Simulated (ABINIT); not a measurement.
## AlN: heat capacity C_V against temperature, fitted and tested on a withheld row

The database entry behind the starting cell differs from later determinations by our own check (inner coordinate u about 0.002 short), so it need not match the best structure at ambient conditions.

System: AlN, 2 Al and 2 N in the cell, space group P6_3mc. Cell as run: a = 3.082, b = 3.082, c = 4.934 Å, angles 90.0, 90.0, 120.0°, 4 atoms. From the study “AlN (P6_3mc): the gap against temperature”.

Method: DFT LDA, scalar-relativistic, plane waves, PseudoDojo norm-conserving pseudopotentials (ABINIT 10.8.3). Settings shared by all rows: cutoff 36 Ha, 12×12×6 k-mesh, nonlocal form spherical harmonics, fixed occupations, 4×4×2 q-mesh, DOS mesh 17×17×9. Electron-phonon coupling alone, on the mass shell and without the expansion of the lattice, changes the 4.49 eV Kohn-Sham gap of AlN (P6_3mc) by -392 meV at 0 K and by -499 meV at 300 K, in the last sum; the other sums gave -206, -333 and -373 meV at 0 K, so the value is not converged. The base run prints -0.49 GPa, mostly the error of a finite basis; the relaxation, with a smoothed and higher cutoff, had brought the cell to rest. These are harmonic frequencies at zero temperature: anharmonic shifts and linewidths and thermal expansion are left out.

Harmonic thermodynamic functions per atom, summed over the density of states scaled to three modes an atom; melting is ignored.

Computed values, one withheld:

```csv
temperature (K),heat capacity C_V (J/mol-atom/K)
0,0.00
50,0.40
100,2.90
200,9.61
300,14.96
400,18.28
500,20.29
600,21.54
700,?
800,22.93
900,23.33
1000,23.62
```

What heat capacity C_V should the row at temperature = 700 K hold? Fit a suitable law to the other rows.

**Law.** At high temperature the harmonic heat capacity approaches 3R as C_V = 3R (1 − Θ²/20T²), a straight line in 1/T², with Θ the second-moment Debye temperature. Only rows above 0.85 × 3R are used. In symbols, C_V = c0 + c1 (10⁴/T²), with heat capacity C_V in J/mol-atom/K.

**Fit.** Least squares on 4 rows: the means are 0.0164372 for 10⁴/T² and 22.855 for the value; the sums about the means are Sxx = 1.8745e-4 and Sxy = -0.0218418. So c1 = Sxy/Sxx = -116.522 and c0 = 22.855 − c1 × 0.0164372 = 24.7703.

```csv
temperature (K),10⁴/T²,computed,fit,computed − fit
600,0.027778,21.54,21.534,0.006
800,0.015625,22.93,22.950,-0.020
900,0.012346,23.33,23.332,-0.002
1000,0.01,23.62,23.605,0.015
```

The intercept, 24.77, stands against 3R = 24.94 J/(mol K). From the slope, Θ = √(−20 × 10⁴ c1 / c0) = 970 K. The 1/T⁴ term that the line leaves out flattens the slope, so this Θ is somewhat low.

**Prediction.** At temperature = 700 K, 10⁴/T² = 0.020408, so the law predicts 22.392 J/mol-atom/K. The computed value is 22.37 J/mol-atom/K, 0.022 below the prediction (0.1 % of it). The row lies between fitted rows, so this is an interpolation. The miss is 1.7 times the rms residual of the fit, 0.013.

Measured cost of this study's runs, whether or not they are used above (ABINIT, LDA, AlN, 4 atoms, k-mesh 12×12×6, cutoff 36 Ha), on shared hosts:

| run | q-mesh | hardware | wall time |
| --- | --- | --- | --- |
| single point | – | 16 MPI ranks of Arm Neoverse V2 | 5 s |
| phonons by linear response | 4×4×2 | 16 MPI ranks of Arm Neoverse V2 | 19 min |
| phonon density of states | 4×4×2 | 1 thread of Arm Neoverse V2 | 10 s |

Each time is that of one step. Some steps read the files of earlier runs, which need not all be listed here.

[Host names and launcher messages were left out of these logs when they were recorded.]

[Logs are printed without paths, hosts, clocks, repeated set-up lines and the standing remarks that a program may print on its own settings, such as how far it seeks lower states.]

[Hosts, paths, dates, database ids (printed as entryN), source tags and the programs' standing remarks are cut or masked in the printed files.]
